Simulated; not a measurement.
# BaCeO3 (Pm-3m): phonon inputs changed

Wanted: the effect of changed and faulty phonon settings on BaCeO3 (Pm-3m).

Main program and level: unnamed code; DFT PBEsol+U, scalar-relativistic, plane waves, PAW.

The database entry behind the starting cell is an old determination (1934), so it need not match the best structure at ambient conditions.

## (1) The structure

Symmetry: Pm-3m, No. 221, cubic system. The conventional cell has a = 4.428 Å, b = 4.428 Å, c = 4.428 Å, α = 90.00°, β = 90.00°, γ = 90.00°. Ba has 12 O at 3.13 Å nearest. Nearest to Ce lie 6 O at 2.21 Å. O has 2 Ce at 2.21 Å and 4 Ba at 3.13 Å nearest. Farther neighbours and most contacts between anions are not listed.

## (2) Zone-centre response

The cell comes from relaxations at this level that are not shown. The zone centre comes first: it holds the modes that light can see, as far as symmetry allows. The response to a homogeneous field gives the Born charges and the dielectric tensor.

File input.yaml:

```yaml
crystal:
  lattice:
    - [4.4276656135, 0.0, 0.0]
    - [0.0, 4.4276656135, 0.0]
    - [0.0, 0.0, 4.4276656135]
  atoms:
    - { symbol: Ba, position: [0.0, 0.0, 0.0] }
    - { symbol: Ce, position: [0.5, 0.5, 0.5] }
    - { symbol: O, position: [0.5, 0.5, 0.0] }
    - { symbol: O, position: [0.0, 0.5, 0.5] }
    - { symbol: O, position: [0.5, 0.0, 0.5] }
kpoints:
  mp_grid: { grid: [4, 4, 4] }
hamiltonian:
  xc: pbesol
  hubbard: { sites: [{ species: Ce, l: f, u_eff: 5.0 }] }
scf:
  occupations: { method: fixed }
  convergence: { dr2_threshold: 1.0e-10 }
output:
  eigenvalues: true
phonons:
  method: dfpt
  dielectric: true
  rigid_motions: translations
```

Started as:

```sh
$ dft run input.yaml --threads 8 --pin off --max-ram 14336MiB --backend cpu --events-out ev --progress --plain --runs-dir out
```

Numbers of over 12 decimals in the logs are rounded to 6 here.

The log of the run:

```text
Ba: projections on atomic orbitals take those of the free atom [Kr 4d10] 5s2 5p6 6s2, of charge +0.00 (hamiltonian.pseudopotentials.projection_atoms); the dataset's partial waves leave at most 9.7e-6 of an orbital's norm unspanned inside its sphere
Ce: projections on atomic orbitals take those of the free atom [Kr 4d10] 4f1 5s2 5p6 5d1 6s2, of charge +0.00 (hamiltonian.pseudopotentials.projection_atoms); the dataset's partial waves leave at most 1.4e-5 of an orbital's norm unspanned inside its sphere
O: projections on atomic orbitals take those of the free atom [He] 2s2 2p4, of charge +0.00 (hamiltonian.pseudopotentials.projection_atoms); the dataset's partial waves leave at most 1.9e-8 of an orbital's norm unspanned inside its sphere
Engine: dft, x86_64-unknown-linux-gnu
Pseudopotentials: kind: paw
Pseudopotential: Ba, paw, valence charge 10, recommended cutoff 420 eV (normal), Ba.paw
Pseudopotential: Ce, paw, valence charge 12, recommended cutoff 420 eV (normal), Ce.paw
Pseudopotential: O, paw, valence charge 6, recommended cutoff 420 eV (normal), O.paw
Functional definition: PBEsol
  exchange = pbesol_x
  correlation = pbesol_c
Crystal: 5 atoms, lattice volume = 86.801 Å³
Basis set: ecut = 420 eV, 1743 PW (Γ), exchange–correlation on 60×60×60 points (8 copies of the dense FFT grid, shifted against one another)
Bands: 25, of which v1, the nominal top of the filled ones, is band 20 counted from 1 (19 counted from 0)
Symmetry: 48 space group operations
k-points: 30 of 64 (irreducible under 2 space group operations, time reversal used)
Non-local potential: Ba, projectors of the file, l = 0: 3, l = 1: 2, l = 2: 2, l = 3: 2
Non-local potential: Ce, projectors of the file, l = 0: 3, l = 1: 2, l = 2: 2, l = 3: 3
Non-local potential: O, projectors of the file, l = 0: 2, l = 1: 2, l = 2: 1
PAW form: soft (Blöchl's): semilocal exchange-correlation on the pseudo side does not see the compensation charge
PAW frozen core: Ba, regenerated for the run's functional, and the local potential with it (the file was generated under x = pbe(κ = 0.804, μ = 0.219515), c = pbe(β = 0.066725))
PAW frozen core: Ce, regenerated for the run's functional, and the local potential with it (the file was generated under x = pbe(κ = 0.804, μ = 0.219515), c = pbe(β = 0.066725))
PAW frozen core: O, regenerated for the run's functional, and the local potential with it (the file was generated under x = pbe(κ = 0.804, μ = 0.219515), c = pbe(β = 0.066725))
PAW one-centre angular grid: Ba, 194 points (default); XC on 64 Gauss nodes
PAW one-centre angular grid: Ce, 590 points (default); XC on 64 Gauss nodes
PAW one-centre angular grid: O, 110 points (default); XC on 64 Gauss nodes
Initial density: superposition of atomic densities (chi_scale 0.1, normalization cell, long waves of neutral atoms under a Hubbard term (reshape's long-wave potential 0.00 eV rms, cloud 2.81 Å wide))
Initial wavefunctions: pseudopotential atomic-orbital guess
Functional: x = pbesol(κ = 0.804, μ = 0.123457), c = pbesol(β = 0.046)
SCF iter   1: F=—  HF=-14039.726712 eV  |F-HF|=—  |Δ(HF+E_count)|=         —  Δρ=1.43e-1  dr2=8.71e0  ethr=3.10e-3  ⟨swp⟩=5.5  Hψ=3572  notcnv=0  defer=74
preconditioner: auto → Resta (q_TF=auto, 2.398 Å⁻¹)  ε∞=4.3  [insulator: Δε(μ)=2.940 eV  Ē_g=13.251 eV  n_scr=18 (ndim 8)  ℏωp=23.9 eV  f_vac=0.001  ε∞_Penn≈4.3]
SCF iter   2: F=—  HF=-14036.355540 eV  |F-HF|=—  |Δ(HF+E_count)|=    3.37e0  Δρ=6.28e-2  dr2=1.16e0  ethr=3.10e-3  ⟨swp⟩=7.4  Hψ=2474  notcnv=0  defer=69
SCF iter   3: F=—  HF=-14036.055553 eV  |F-HF|=—  |Δ(HF+E_count)|=   3.00e-1  Δρ=1.79e-2  dr2=2.24e-1  ethr=2.90e-3  ⟨swp⟩=6.2  Hψ=2164  notcnv=0  defer=60
SCF iter   4: F=—  HF=-14036.046837 eV  |F-HF|=—  |Δ(HF+E_count)|=   8.72e-3  Δρ=9.39e-3  dr2=4.88e-2  ethr=5.59e-4  ⟨swp⟩=6.1  Hψ=1848  notcnv=0  defer=92
SCF iter   5: F=—  HF=-14036.053281 eV  |F-HF|=—  |Δ(HF+E_count)|=   6.44e-3  Δρ=7.00e-3  dr2=4.39e-2  ethr=1.22e-4  ⟨swp⟩=5.8  Hψ=1828  notcnv=0  defer=96
SCF iter   6: F=—  HF=-14036.046603 eV  |F-HF|=—  |Δ(HF+E_count)|=   6.68e-3  Δρ=2.62e-3  dr2=7.55e-3  ethr=1.10e-4  ⟨swp⟩=6.0  Hψ=1788  notcnv=0  defer=87
SCF iter   7: F=—  HF=-14036.046525 eV  |F-HF|=—  |Δ(HF+E_count)|=   7.74e-5  Δρ=2.47e-3  dr2=6.25e-3  ethr=1.89e-5  ⟨swp⟩=2.3  Hψ=849  notcnv=0  defer=78
SCF iter   8: F=—  HF=-14036.045998 eV  |F-HF|=—  |Δ(HF+E_count)|=   5.28e-4  Δρ=1.62e-3  dr2=2.54e-3  ethr=1.56e-5  ⟨swp⟩=4.3  Hψ=940  notcnv=0  defer=95
SCF iter   9: F=—  HF=-14036.045555 eV  |F-HF|=—  |Δ(HF+E_count)|=   4.43e-4  Δρ=8.79e-5  dr2=8.64e-6  ethr=6.35e-6  ⟨swp⟩=5.9  Hψ=1522  notcnv=0  defer=90
SCF iter  10: F=—  HF=-14036.045551 eV  |F-HF|=—  |Δ(HF+E_count)|=   3.76e-6  Δρ=1.74e-5  dr2=3.73e-7  ethr=2.16e-8  ⟨swp⟩=2.3  Hψ=1342  notcnv=0  defer=83
SCF iter  11: F=—  HF=-14036.045550 eV  |F-HF|=—  |Δ(HF+E_count)|=   5.85e-7  Δρ=5.12e-6  dr2=1.03e-8  ethr=9.32e-10  ⟨swp⟩=2.3  Hψ=1279  notcnv=0  defer=58
SCF iter  12: F=—  HF=-14036.045550 eV  |F-HF|=—  |Δ(HF+E_count)|=   4.80e-9  Δρ=1.52e-6  dr2=7.22e-10  ethr=2.57e-11  ⟨swp⟩=2.3  Hψ=1325  notcnv=0  defer=58
SCF iter  13: F=-14036.045550 eV  HF=-14036.045550 eV  |F-HF|=7.28e-11  |Δ(HF+E_count)|=  3.02e-10  Δρ=2.83e-7  dr2=7.97e-11  ethr=1.00e-12  ⟨swp⟩=16.2  Hψ=6730  notcnv=0
SCF 1 converged in 13 iterations: F = -14036.045550 eV  dr2 = 7.97e-11
  greatest PAW one-centre occupation: 0.993 electrons in one spin orbital (limit 2), on the Ce atom at site 1 (counted from 0), in its partial waves of l = 0
NSCF: frozen V_eff on 10 k-points
NSCF: frozen V_eff on 10 k-points
DFPT response loops at q = (0, 0, 0) (fractional): preconditioner auto → none (the input reference at scf.mixing.eps_inf says where Resta's filter doesn't serve); β = 0.50; Anderson in place of MSR1; while a model of the screening serves, it and β = 1 on shorter waves in the place of filter and β
DFPT response loops at Γ: preconditioner auto → none (the input reference at scf.mixing.eps_inf says where Resta's filter doesn't serve); β = 0.50; Broyden in place of MSR1
── the response to a field inside a basis, on 6×6×6 k-points: an SCF that follows is theirs, and a resumed run solves both again ──
Bands: 21, of which v1, the nominal top of the filled ones, is band 20 counted from 1 (19 counted from 0)
k-points: 10 of 216
Initial density: handed on by an earlier stage of this run
Initial wavefunctions: pseudopotential atomic-orbital guess (no wavefunctions were taken with the density)
Eigensolver: Dense (10 Hₖ)
SCF iter   1: F=—  HF=-14036.035811 eV  |F-HF|=—  |Δ(HF+E_count)|=         —  Δρ=5.74e-4  dr2=1.44e-4  ethr=1.00e-1
preconditioner: auto → Resta (q_TF=auto, 2.398 Å⁻¹)  ε∞=5.7  [insulator: Δε(μ)=3.085 eV  Ē_g=11.090 eV  n_scr=18 (ndim 8)  ℏωp=23.9 eV  f_vac=0.003  ε∞_Penn≈5.7]
SCF iter   2: F=—  HF=-14036.035806 eV  |F-HF|=—  |Δ(HF+E_count)|=   5.30e-6  Δρ=3.13e-4  dr2=8.50e-5  ethr=3.59e-7
SCF iter   3: F=—  HF=-14036.035794 eV  |F-HF|=—  |Δ(HF+E_count)|=   1.19e-5  Δρ=1.49e-4  dr2=4.55e-6  ethr=2.12e-7
SCF iter   4: F=—  HF=-14036.035795 eV  |F-HF|=—  |Δ(HF+E_count)|=   7.59e-7  Δρ=1.25e-5  dr2=5.48e-8  ethr=1.14e-8
SCF iter   5: F=—  HF=-14036.035795 eV  |F-HF|=—  |Δ(HF+E_count)|=   4.52e-9  Δρ=3.94e-6  dr2=1.57e-8  ethr=1.37e-10
SCF iter   6: F=—  HF=-14036.035795 eV  |F-HF|=—  |Δ(HF+E_count)|=   1.34e-9  Δρ=8.34e-7  dr2=7.86e-10  ethr=3.92e-11
SCF iter   7: F=-14036.035795 eV  HF=-14036.035795 eV  |F-HF|=4.55e-11  |Δ(HF+E_count)|=  4.37e-11  Δρ=2.44e-7  dr2=6.34e-11  ethr=1.97e-12
SCF 1 converged in 7 iterations: F = -14036.035795 eV  dr2 = 6.34e-11
  greatest PAW one-centre occupation: 0.994 electrons in one spin orbital (limit 2), on the Ce atom at site 1 (counted from 0), in its partial waves of l = 0
DFPT response loops at Γ: mixed as the last ones told, above
WARN: field response: ε∞ stands inside a basis, on 6×6×6 points; the force constants stand on the 4×4×4 k-mesh, whose period is 13.58 times the interband length at k = (0.0000, 0.0000, 0.0000), direct gap 3.323 eV, under 14: take them and everything formed from them as unconverged, and compare with a denser kpoints.mp_grid
SCF converged after 13 iterations
Free energy (F): -14036.045550 eV
Harris-Foulkes:  -14036.045550 eV  (|F-HF|=7.28e-11)
Internal energy: -14036.045550 eV  (E = F + TS)
E sigma→0 (E₀):  -14036.045550 eV
Fermi energy:    9.150915 eV
--- Per-component energies (eV) ---
  E_band       = -38.022886
  E_kinetic    = 1088.247827
  E_local      = -1745.708629  (includes V_loc(G=0)·N_el)
  E_nonlocal   = 128.598522
  E_hartree    = 633.582165
  E_xc         = -620.145655
  E_vxc        = -679.637468  (∫ρ·V_xc dr)
  E_hubbard    = 1.778010  (on-site DFT+U / exact-exchange correction)
  E_vhub       = 1.609667  (the Hubbard potential's part of the band-sum identity)
  E_paw        = -10972.891343  (= ΣΔE_a)
  E_vpaw       = -98.304305  (= ΣTr[D̂ρ^β])
  E_aug_tail   = 0.007236  (compensation charges beyond the density's cutoff)
  E_ewald      = -2549.997275
  E_core_change = 0.483592  (= ΣΔE_core)
  E_smearing   = -0.000000  (= −TS)
  E_closure    = 0.000000  (closes the sum)
  Σ components = -14036.045550   (vs F -14036.045550, Δ=0.00e0)
--- Band table (eV; the first three rows and the last of 30) ---
  k-point 0: bands = [... 16 lower, 7.9391, 9.1509, 9.1509, 9.1509, 12.4743, 12.6913, 12.6913, 12.6913, ... 1 higher]
  k-point 1: bands = [... 16 lower, 7.7415, 7.8888, 9.1007, 9.1007, 12.4415, 12.5158, 12.5158, 12.5674, ... 1 higher]
  k-point 2: bands = [... 16 lower, 7.5316, 7.5316, 9.0668, 9.0668, 12.3682, 12.4235, 12.4761, 12.4761, ... 1 higher]
  k-point 29: bands = [... 16 lower, 7.1296, 8.7916, 8.7916, 8.7916, 12.0321, 12.0321, 12.0321, 12.3858, ... 1 higher]
Occupation matrices written to <dir>
--- Phonons (Γ-DFPT): 4 representative perturbations + reference (Σ response iterations 33) ---
  k mesh reduced under 2 symmetry operations, with k and −k counted as one. Each operation leaves every solved perturbation unchanged. A smaller set is not considered because the run has a Hubbard term
  ASR residual: 2.931e-4 → 0.000e0 eV/Å²; symmetrization residual: 7.228e-8 eV/Å²
  ASR residual per site (eV/Å²): 2.96e-5 2.93e-4 1.63e-4 1.63e-4 1.63e-4
  Γ frequencies (cm⁻¹): -90.85 -90.85 -90.85 0.00 0.00 0.00 34.32 34.32 34.32 161.13 161.13 161.13 459.01 459.01 459.01
  ε∞ (high-frequency dielectric tensor):
        5.021663     0.000000     0.000000
        0.000000     5.021663     0.000000
        0.000000     0.000000     5.021663
  softest optical mode at Γ: -90.85 cm⁻¹; the repairs (sum rule, projections) moved no ω² at Γ by more than (1.67 cm⁻¹)²
  Born effective charges Z* (e; rows j = field, columns β = displacement):
    site 0:
         2.73885   -0.00000   -0.00000
        -0.00000    2.73885    0.00000
         0.00000    0.00000    2.73885
    site 1:
         5.61176   -0.00000   -0.00000
        -0.00000    5.61176    0.00000
         0.00000    0.00000    5.61176
    site 2:
        -1.68952    0.00000   -0.00000
         0.00000   -1.68952    0.00000
         0.00000    0.00000   -4.97157
    site 3:
        -4.97157    0.00000   -0.00000
         0.00000   -1.68952    0.00000
         0.00000    0.00000   -1.68952
    site 4:
        -1.68952   -0.00000    0.00000
        -0.00000   -4.97157    0.00000
        -0.00000   -0.00000   -1.68952
  Z* charge neutrality: 3.428e-3 e pre-enforcement
  solved inside a basis spanned on kpoints, on 6×6×6 k-points, its susceptibility summed on 8×8×8: ε∞ is read to err by 1.3e-2, Z* by 2.6e-2 e (field_mesh: kpoints solves on kpoints); Z* is corrected for what the basis lacks
  optical modes at Γ without the LO–TO term, one row a degenerate level:
      ω (cm⁻¹)  modes    IR ((D/Å)²/amu)
        -90.85      3            32.6150
         34.32      3             0.0000
        161.13      3            18.7664
        459.01      3            99.5770
  optical modes at Γ + LO–TO along q̂ = [1.0000, 0.0000, 0.0000]:
      ω (cm⁻¹)  modes    IR ((D/Å)²/amu)
        -90.85      2            21.7433
         34.32      3             0.0000
         85.09      1             0.6533
        161.13      2            12.5109
        229.21      1             3.1816
        459.01      2            66.3846
        644.08      1            46.4845
  optical modes at Γ + LO–TO along q̂ = [0.0000, 1.0000, 0.0000]:
      ω (cm⁻¹)  modes    IR ((D/Å)²/amu)
        -90.85      2            21.7433
         34.32      3             0.0000
         85.09      1             0.6533
        161.13      2            12.5109
        229.21      1             3.1816
        459.01      2            66.3846
        644.08      1            46.4845
  optical modes at Γ + LO–TO along q̂ = [0.0000, 0.0000, 1.0000]:
      ω (cm⁻¹)  modes    IR ((D/Å)²/amu)
        -90.85      2            21.7433
         34.32      3             0.0000
         85.09      1             0.6533
        161.13      2            12.5109
        229.21      1             3.1816
        459.01      2            66.3846
        644.08      1            46.4845
```

It took 18 s on 8 threads of AMD EPYC 7R43, shared host; peak memory 1.2 GiB; 1.8 min of CPU time.

The column dr2 measures how far the density is from self-consistency, as an energy; F and HF (Harris–Foulkes) agree once it is small.

A gap read on the k-mesh alone can miss the band edges.

Numbers from this step:

```
gap on the k-mesh                                       : 2.881 eV
volume per atom                                         : 17.36 Å³
sum-rule residual before enforcement                    : 2.93e-4 eV/Å²
miss of the charge sum rule                             : 0.003428 e
estimated error of the dielectric tensor                : 0.01339
estimated error of the Born charges                     : 0.02619 e
point group                                             : m-3m
highest optical mode at the zone centre (no LO-TO term) : 459.0 cm⁻¹
lowest optical zone-centre mode                         : -90.85 cm⁻¹
mean high-frequency dielectric constant                 : 5.022
largest Born charge (third of the trace)                : 5.612 e
top of the zone-centre spectrum with the field          : 644.1 cm⁻¹
```

Without the LO-TO term. Patterns of degenerate modes are one choice out of their space. Modes at Γ, with each element's share of the kinetic energy (negative means imaginary):

```
mode  frequency (cm⁻¹)  symmetry  Ba %  Ce %  O %
   1             -90.8       T1u    39     4   57
   2             -90.8       T1u    39     4   57
   3             -90.8       T1u    39     4   57
   4               0.0  acoustic    42    43   15
   5               0.0  acoustic    42    43   15
   6               0.0  acoustic    42    43   15
   7              34.3       T2u     0     0  100
   8              34.3       T2u     0     0  100
   9              34.3       T2u     0     0  100
  10             161.1       T1u    19    48   33
  11             161.1       T1u    19    48   33
  12             161.1       T1u    19    48   33
  13             459.0       T1u     0     5   95
  14             459.0       T1u     0     5   95
  15             459.0       T1u     0     5   95
```

Displacements in mode 1 (-90.8 cm⁻¹), the largest set to 1:
```
Ba1 -0.08 -0.22  0.41
Ce2  0.03  0.07 -0.14
O3   0.20  0.53 -0.31
O4   0.06  0.53 -1.00
O5   0.20  0.16 -1.00
```

Displacements in mode 15 (459.0 cm⁻¹), the largest set to 1:
```
Ba1  0.00 -0.01  0.00
Ce2  0.00 -0.08  0.01
O3   0.00 -0.13 -0.20
O4   0.00 -0.13  0.03
O5   0.00  1.00  0.03
```

Before it was imposed, the acoustic sum rule was missed by 2.9e-4 eV/Å² and the charge sum rule by 0.0034 e. Small misses are needed for a sound result but don't prove that mesh and cutoff are converged. The lowest optical mode is imaginary, 90.8i cm⁻¹, so the energy falls along it.

The log warns of the k mesh: “the force constants stand on the 4×4×4 k-mesh, whose period is 13.58 times the interband length at k = (0.0000, 0.0000, 0.0000), direct gap 3.323 eV, under 14: take them and everything formed from them as unconverged”.

(Continued in part 2 of 3.)

[Logs are printed without paths, hosts, clocks, repeated set-up lines and the standing remarks that a program may print on its own settings, such as how far it seeks lower states.]

[Hosts, paths, dates, database ids (printed as entryN), source tags and the programs' standing remarks are cut or masked in the printed files.]
